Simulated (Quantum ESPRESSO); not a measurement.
# Phonon transport in ZnSe (F-43m) with pw.x and phono3py, part 3 of 5

Aim: the lattice thermal conductivity of ZnSe, from forces on displaced supercells.

What experiment has found for this phase:
- thermal conductivity 19 W/m/K near room temperature (given in “Combining the AFLOW GIBBS and Elastic Libraries to efficiently and robustly screen thermo-mechanical properties of solids”, 2017, arXiv:1611.05714)

Quantum ESPRESSO 7.5; DFT LDA, scalar-relativistic, plane waves, GBRV ultrasoft pseudopotentials.

So far. Step 2 (Probe on a coarse mesh): The start is under -3.3 GPa at this level and looks like an insulator or semiconductor on this mesh. Step 3 (Relaxation): After the last step pw.x solved the final cell once more on a basis chosen for it, which moves the energy without moving the atoms. The relaxed cell has a = 5.563 Å (conventional setting).

**4. Self-consistent run**

A tight ground state at this cell gives the energy and pressure of this member.

Input file scf.in:

```
&CONTROL
  calculation = 'scf'
  prefix      = 'x'
  outdir      = './tmp'
  pseudo_dir  = './pseudo'
  tprnfor     = .true.
  tstress     = .true.
/
&SYSTEM
  ibrav       = 0
  nat         = 2
  ntyp        = 2
  ecutwfc     = 45.0
  ecutrho     = 270.0
  occupations = 'fixed'
  nbnd        = 15
/
&ELECTRONS
  conv_thr         = 1.0d-12
  mixing_beta      = 0.7
  electron_maxstep = 100
/
ATOMIC_SPECIES
 Zn     65.3800  Zn.upf
 Se     78.9710  Se.upf
CELL_PARAMETERS angstrom
     0.000000000    2.782000000    2.782000000
     2.782000000    0.000000000    2.782000000
     2.782000000    2.782000000    0.000000000
ATOMIC_POSITIONS crystal
 Zn     0.000000000   0.000000000   0.000000000
 Se     0.250000000   0.250000000   0.250000000
K_POINTS automatic
 8 8 8 0 0 0
```

Command:

```console
> OMP_NUM_THREADS=1 mpirun -n 8 pw.x -nk 8 -in scf.in > scf.out
```

The log of the run:

```text
[banner, memory and clock lines left out]
Program PWSCF v.7.5

     Message from routine setup:
     using ibrav=0 with symmetry is DISCOURAGED, use correct ibrav instead

     G-vector sticks info

     bravais-lattice index     =            0
     lattice parameter (alat)  =       7.4348  a.u.
     unit-cell volume          =     290.6016 (a.u.)^3
     number of atoms/cell      =            2
     number of atomic types    =            2
     number of electrons       =        26.00
     number of Kohn-Sham states=           15
     kinetic-energy cutoff     =      45.0000  Ry
     charge density cutoff     =     270.0000  Ry
     scf convergence threshold =      1.0E-12
     mixing beta               =       0.7000
     number of iterations used =            8  plain     mixing
     Exchange-correlation= SLA  PZ   NOGX NOGC
                           (   1   1   0   0   0   0   0)

     celldm(1)=   7.434829  celldm(2)=   0.000000  celldm(3)=   0.000000
     celldm(4)=   0.000000  celldm(5)=   0.000000  celldm(6)=   0.000000

     crystal axes: (cart. coord. in units of alat)
               a(1) = (   0.000000   0.707107   0.707107 )
               a(2) = (   0.707107   0.000000   0.707107 )
               a(3) = (   0.707107   0.707107   0.000000 )

     reciprocal axes: (cart. coord. in units 2 pi/alat)
               b(1) = ( -0.707107  0.707107  0.707107 )
               b(2) = (  0.707107 -0.707107  0.707107 )
               b(3) = (  0.707107  0.707107 -0.707107 )

     PseudoPot. # 1 for Zn read from file:
     ./pseudo/Zn.upf
     Pseudo is Ultrasoft, Zval = 20.0
     Using radial grid of  943 points,  6 beta functions with:
                l(1) =   0
                l(2) =   0
                l(3) =   1
                l(4) =   1
                l(5) =   2
                l(6) =   2
     Q(r) pseudized with  8 coefficients,  rinner =    1.100   1.100   1.100
                                                       1.100   1.100

     PseudoPot. # 2 for Se read from file:
     ./pseudo/Se.upf
     Pseudo is Ultrasoft + core correction, Zval =  6.0
     Using radial grid of  877 points,  6 beta functions with:
                l(1) =   0
                l(2) =   0
                l(3) =   1
                l(4) =   1
                l(5) =   2
                l(6) =   2
     Q(r) pseudized with  8 coefficients,  rinner =    1.300   1.300   1.300
                                                       1.300   1.300

     atomic species   valence    mass     pseudopotential
     Zn               20.00    65.38000     Zn( 1.00)
     Se                6.00    78.97100     Se( 1.00)

     24 Sym. Ops. (no inversion) found

   Cartesian axes

     site n.     atom                  positions (alat units)
         1        Zn     tau(   1) = (   0.0000000   0.0000000   0.0000000  )
         2        Se     tau(   2) = (   0.3535534   0.3535534   0.3535534  )

     number of k points=    29
                       cart. coord. in units 2pi/alat
        k(    1) = (   0.0000000   0.0000000   0.0000000), wk =   0.0039062
        k(    2) = (   0.0883883   0.0883883  -0.0883883), wk =   0.0312500
        k(    3) = (   0.1767767   0.1767767  -0.1767767), wk =   0.0312500
        k(    4) = (   0.2651650   0.2651650  -0.2651650), wk =   0.0312500
        k(    5) = (  -0.3535534  -0.3535534   0.3535534), wk =   0.0156250
        k(    6) = (   0.1767767   0.0000000   0.0000000), wk =   0.0234375
        k(    7) = (   0.2651650   0.0883883  -0.0883883), wk =   0.0937500
        k(    8) = (   0.3535534   0.1767767  -0.1767767), wk =   0.0937500
        k(    9) = (  -0.2651650  -0.4419417   0.4419417), wk =   0.0937500
        k(   10) = (  -0.1767767  -0.3535534   0.3535534), wk =   0.0937500
        k(   11) = (  -0.0883883  -0.2651650   0.2651650), wk =   0.0937500
        k(   12) = (   0.0000000  -0.1767767   0.1767767), wk =   0.0468750
        k(   13) = (   0.3535534   0.0000000   0.0000000), wk =   0.0234375
        k(   14) = (   0.4419417   0.0883883  -0.0883883), wk =   0.0937500
        k(   15) = (  -0.1767767  -0.5303301   0.5303301), wk =   0.0937500
        k(   16) = (  -0.0883883  -0.4419417   0.4419417), wk =   0.0937500
[...]
k(   22) = (   0.3535534   0.1767767   0.0000000), wk =   0.0937500
        k(   23) = (  -0.2651650  -0.4419417   0.6187184), wk =   0.1875000
        k(   24) = (  -0.1767767  -0.3535534   0.5303301), wk =   0.0937500
        k(   25) = (  -0.1767767  -0.5303301   0.7071068), wk =   0.0937500
        k(   26) = (  -0.0883883  -0.4419417   0.6187184), wk =   0.1875000
        k(   27) = (   0.0000000  -0.3535534   0.5303301), wk =   0.0937500
        k(   28) = (  -0.7071068   0.1767767  -0.0000000), wk =   0.0468750
        k(   29) = (  -0.7071068   0.3535534   0.0000000), wk =   0.0234375

     Dense  grid:    22075 G-vectors     FFT dimensions: (  40,  40,  40)

     Smooth grid:    11935 G-vectors     FFT dimensions: (  32,  32,  32)

     Initial potential from superposition of free atoms

     starting charge      25.9998, renormalised to      26.0000
     Starting wfcs are   17 randomized atomic wfcs

     per-process dynamical memory:    27.0 Mb

     Self-consistent Calculation

     iteration #  1     ecut=    45.00 Ry     beta= 0.70
     Davidson diagonalization with overlap
     ethr =  1.00E-02,  avg # of iterations =  2.9

     Threshold (ethr) on eigenvalues was too large:
     Diagonalizing with lowered threshold

     Davidson diagonalization with overlap
     ethr =  2.75E-04,  avg # of iterations =  2.2

     total energy              =    -504.49512730 Ry
     estimated scf accuracy    <       0.07155549 Ry

     iteration #  2     ecut=    45.00 Ry     beta= 0.70
     Davidson diagonalization with overlap
     ethr =  2.75E-04,  avg # of iterations =  2.8

     total energy              =    -504.50968169 Ry
     estimated scf accuracy    <       0.07411860 Ry

     iteration #  3     ecut=    45.00 Ry     beta= 0.70
     Davidson diagonalization with overlap
     ethr =  2.75E-04,  avg # of iterations =  2.1

     total energy              =    -504.52594272 Ry
     estimated scf accuracy    <       0.00143882 Ry

     iteration #  4     ecut=    45.00 Ry     beta= 0.70
     Davidson diagonalization with overlap
     ethr =  5.53E-06,  avg # of iterations =  3.0

     total energy              =    -504.52619974 Ry
     estimated scf accuracy    <       0.00007947 Ry

     iteration #  5     ecut=    45.00 Ry     beta= 0.70
     Davidson diagonalization with overlap
     ethr =  3.06E-07,  avg # of iterations =  3.7

     total energy              =    -504.52621638 Ry
     estimated scf accuracy    <       0.00000099 Ry

     iteration #  6     ecut=    45.00 Ry     beta= 0.70
     Davidson diagonalization with overlap
     ethr =  3.80E-09,  avg # of iterations =  7.2

     total energy              =    -504.52622026 Ry
     estimated scf accuracy    <       0.00000010 Ry

     iteration #  7     ecut=    45.00 Ry     beta= 0.70
     Davidson diagonalization with overlap
     ethr =  4.03E-10,  avg # of iterations =  3.6

     total energy              =    -504.52622030 Ry
     estimated scf accuracy    <       0.00000004 Ry

     iteration #  8     ecut=    45.00 Ry     beta= 0.70
     Davidson diagonalization with overlap
     ethr =  1.36E-10,  avg # of iterations =  2.7

     total energy              =    -504.52622031 Ry
     estimated scf accuracy    <          8.2E-11 Ry

     iteration #  9     ecut=    45.00 Ry     beta= 0.70
     Davidson diagonalization with overlap
     ethr =  3.14E-13,  avg # of iterations = 10.6

     total energy              =    -504.52622031 Ry
     estimated scf accuracy    <          5.4E-11 Ry

     iteration # 10     ecut=    45.00 Ry     beta= 0.70
     Davidson diagonalization with overlap
     ethr =  2.10E-13,  avg # of iterations =  2.0

     total energy              =    -504.52622031 Ry
     estimated scf accuracy    <          4.3E-12 Ry

     iteration # 11     ecut=    45.00 Ry     beta= 0.70
     Davidson diagonalization with overlap
     ethr =  1.00E-13,  avg # of iterations =  1.3

     End of self-consistent calculation

          k = 0.0000 0.0000 0.0000 (  1459 PWs)   bands (ev):

  -117.8189 -72.4499 -72.4499 -72.4499  -6.9075  -0.0810  -0.0810  -0.0810
     0.3333   0.3333   6.7906   6.7906   6.7906   8.0397  12.4750

          k = 0.0884 0.0884-0.0884 (  1456 PWs)   bands (ev):

  -117.8189 -72.4499 -72.4499 -72.4499  -6.7952  -0.0779  -0.0633  -0.0633
     0.3316   0.3316   5.3709   6.6196   6.6196   9.0661  12.4328

          k = 0.1768 0.1768-0.1768 (  1468 PWs)   bands (ev):

  -117.8190 -72.4502 -72.4499 -72.4499  -6.5017  -0.0295  -0.0245  -0.0245
     0.3329   0.3329   3.5248   6.2585   6.2585   9.4797  13.3490

          k = 0.2652 0.2652-0.2652 (  1471 PWs)   bands (ev):

  -117.8190 -72.4502 -72.4500 -72.4500  -6.1684   0.0063   0.0063   0.1736
     0.3450   0.3450   1.9709   5.9474   5.9474   9.3230  13.1496

          k =-0.3536-0.3536 0.3536 (  1476 PWs)   bands (ev):

  -117.8190 -72.4503 -72.4500 -72.4500  -6.0152   0.0160   0.0160   0.3540
     0.3540   0.5097   1.1246   5.8289   5.8289   9.2312  13.0715

          k = 0.1768 0.0000 0.0000 (  1459 PWs)   bands (ev):

  -117.8189 -72.4500 -72.4499 -72.4499  -6.7576  -0.0954  -0.0479  -0.0479
     0.3197   0.3414   5.3862   6.3117   6.3117   9.5554  11.6761

          k = 0.2652 0.0884-0.0884 (  1471 PWs)   bands (ev):

  -117.8190 -72.4501 -72.4500 -72.4500  -6.5236  -0.0834  -0.0069  -0.0050
     0.3130   0.3485   4.0086   5.8904   5.9431  10.2438  11.6478

          k = 0.3536 0.1768-0.1768 (  1476 PWs)   bands (ev):

  -117.8190 -72.4502 -72.4500 -72.4500  -6.1983  -0.0154   0.0295   0.0941
     0.3344   0.3567   2.4825   5.4620   5.6030  10.1847  12.4349

          k =-0.2652-0.4419 0.4419 (  1478 PWs)   bands (ev):

  -117.8190 -72.4503 -72.4500 -72.4500  -5.9759   0.0151   0.0422   0.2964
     0.3562   0.4834   1.3856   5.0750   5.5713  10.0744  12.5212

          k =-0.1768-0.3536 0.3536 (  1485 PWs)   bands (ev):

  -117.8190 -72.4503 -72.4501 -72.4500  -6.0274   0.0187   0.0321   0.2719
     0.3371   0.3990   1.6730   4.9434   5.8043  10.1246  12.6960

          k =-0.0884-0.2652 0.2652 (  1478 PWs)   bands (ev):

  -117.8190 -72.4502 -72.4500 -72.4500  -6.3099  -0.0018  -0.0000   0.0333
     0.3189   0.3556   2.9596   5.1517   6.2047  10.2547  12.8994

          k = 0.0000-0.1768 0.1768 (  1464 PWs)   bands (ev):

  -117.8189 -72.4501 -72.4500 -72.4499  -6.6217  -0.0688  -0.0417  -0.0263
     0.3199   0.3415   4.4030   5.7887   6.5652   9.8980  12.2418

          k = 0.3536 0.0000 0.0000 (  1475 PWs)   bands (ev):

  -117.8190 -72.4501 -72.4500 -72.4500  -6.3652  -0.1125   0.0422   0.0422
     0.3014   0.3609   3.7436   5.3993   5.3993  10.5158  10.7955

          k = 0.4419 0.0884-0.0884 (  1481 PWs)   bands (ev):

  -117.8190 -72.4502 -72.4501 -72.4501  -6.0986  -0.0723   0.0898   0.1030
     0.3344   0.3693   2.7830   4.8007   5.0652  10.3801  11.1873

          k =-0.1768-0.5303 0.5303 (  1478 PWs)   bands (ev):

  -117.8190 -72.4502 -72.4501 -72.4500  -5.8743  -0.0015   0.1082   0.2081
     0.3640   0.4851   1.8567   4.0937   5.0290  10.3842  12.3891

          k =-0.0884-0.4419 0.4419 (  1490 PWs)   bands (ev):

  -117.8190 -72.4503 -72.4502 -72.4501  -5.8485   0.0213   0.0933   0.2895
     0.3393   0.5422   1.6760   3.7024   5.3052  10.6197  12.9446

          k = 0.0000-0.3536 0.3536 (  1478 PWs)   bands (ev):

[...]
k = 0.5303-0.0000 0.0000 (  1479 PWs)   bands (ev):

[...]
k =-0.0884-0.6187 0.6187 (  1483 PWs)   bands (ev):

[...]
k = 0.0000-0.5303 0.5303 (  1480 PWs)   bands (ev):

[...]
k =-0.7071 0.0000 0.0000 (  1524 PWs)   bands (ev):

[...]
k = 0.3536 0.1768 0.0000 (  1476 PWs)   bands (ev):

  -117.8190 -72.4501 -72.4501 -72.4500  -6.2710  -0.0507   0.0310   0.0568
     0.3148   0.3613   3.1804   4.8578   5.7604  11.0029  11.5054

          k =-0.2652-0.4419 0.6187 (  1483 PWs)   bands (ev):

  -117.8190 -72.4502 -72.4501 -72.4500  -5.9915   0.0179   0.0572   0.1895
     0.3455   0.3998   2.1348   4.2777   5.3616  11.0645  12.2112

          k =-0.1768-0.3536 0.5303 (  1494 PWs)   bands (ev):

  -117.8190 -72.4503 -72.4502 -72.4501  -5.8662   0.0288   0.0744   0.2905
     0.3400   0.5688   1.5052   4.1387   5.1621  11.0287  12.1494

          k =-0.1768-0.5303 0.7071 (  1485 PWs)   bands (ev):

  -117.8190 -72.4502 -72.4501 -72.4501  -5.8823  -0.0264   0.1145   0.1797
     0.3669   0.4292   2.2082   4.1784   4.6688  10.7288  11.1904

          k =-0.0884-0.4419 0.6187 (  1487 PWs)   bands (ev):

  -117.8190 -72.4503 -72.4502 -72.4501  -5.7549   0.0214   0.1306   0.2533
     0.3423   0.6094   1.7682   3.6078   4.5021  11.0308  12.4040

          k = 0.0000-0.3536 0.5303 (  1482 PWs)   bands (ev):

  -117.8190 -72.4502 -72.4501 -72.4501  -5.8034   0.0367   0.1007   0.2810
     0.3262   0.5533   1.8607   3.4867   4.8387  11.3918  12.7735

          k =-0.7071 0.1768-0.0000 (  1490 PWs)   bands (ev):

  -117.8190 -72.4503 -72.4501 -72.4501  -5.7078  -0.0213   0.1728   0.2209
     0.3666   0.6062   1.7305   4.0504   4.0784  10.4306  11.0073

          k =-0.7071 0.3536 0.0000 (  1480 PWs)   bands (ev):

  -117.8190 -72.4502 -72.4502 -72.4501  -5.7049   0.0380   0.1500   0.2895
     0.2982   0.6790   1.7555   3.7513   3.8154  12.1370  12.4860

     highest occupied, lowest unoccupied level (ev):     6.7906    8.0397

!    total energy              =    -504.52622031 Ry
     estimated scf accuracy    <          1.9E-14 Ry

     The total energy is the sum of the following terms:
     one-electron contribution =    -463.41630148 Ry
     hartree contribution      =     238.21690540 Ry
     xc contribution           =     -70.90247657 Ry
     ewald contribution        =    -208.42434766 Ry

     convergence has been achieved in  11 iterations

     Forces acting on atoms (cartesian axes, Ry/au):

     atom    1 type  1   force =    -0.00000000    0.00000000    0.00000000
     atom    2 type  2   force =    -0.00000000   -0.00000000    0.00000000

     Total force =     0.000000     Total SCF correction =     0.000000

     Computing stress (Cartesian axis) and pressure

          total   stress  (Ry/bohr**3)                   (kbar)     P=        0.18
   0.00000124  -0.00000000  -0.00000000            0.18       -0.00       -0.00
  -0.00000000   0.00000124   0.00000000           -0.00        0.18        0.00
  -0.00000000   0.00000000   0.00000124           -0.00        0.00        0.18

     XML data file, charge density, pseudopotentials, collected wavefunctions
```

It took 6.4 s on 8 MPI ranks of Arm Neoverse N1, shared host.

Numbers from this step:

```
volume per atom   : 21.53 Å³
pressure          : 0.018 GPa
gap on the k-mesh : 1.249 eV
```

On a basis chosen for the relaxed cell the pressure is 0.018 GPa, small enough for phonons.

[end of part 3 of 5]

[Logs are printed without paths, hosts, clocks, repeated set-up lines and the standing remarks that a program may print on its own settings, such as how far it seeks lower states.]

[Hosts, paths, dates, database ids (printed as entryN), source tags and the programs' standing remarks are cut or masked in the printed files.]

[A step with changed settings may run another functional than the one named; its input shows which.]

[Pressures of single members of a volume series are the stress at the run's cutoff; with an incomplete basis they can lie off −dE/dV of the same runs, and they are not shown converged.]
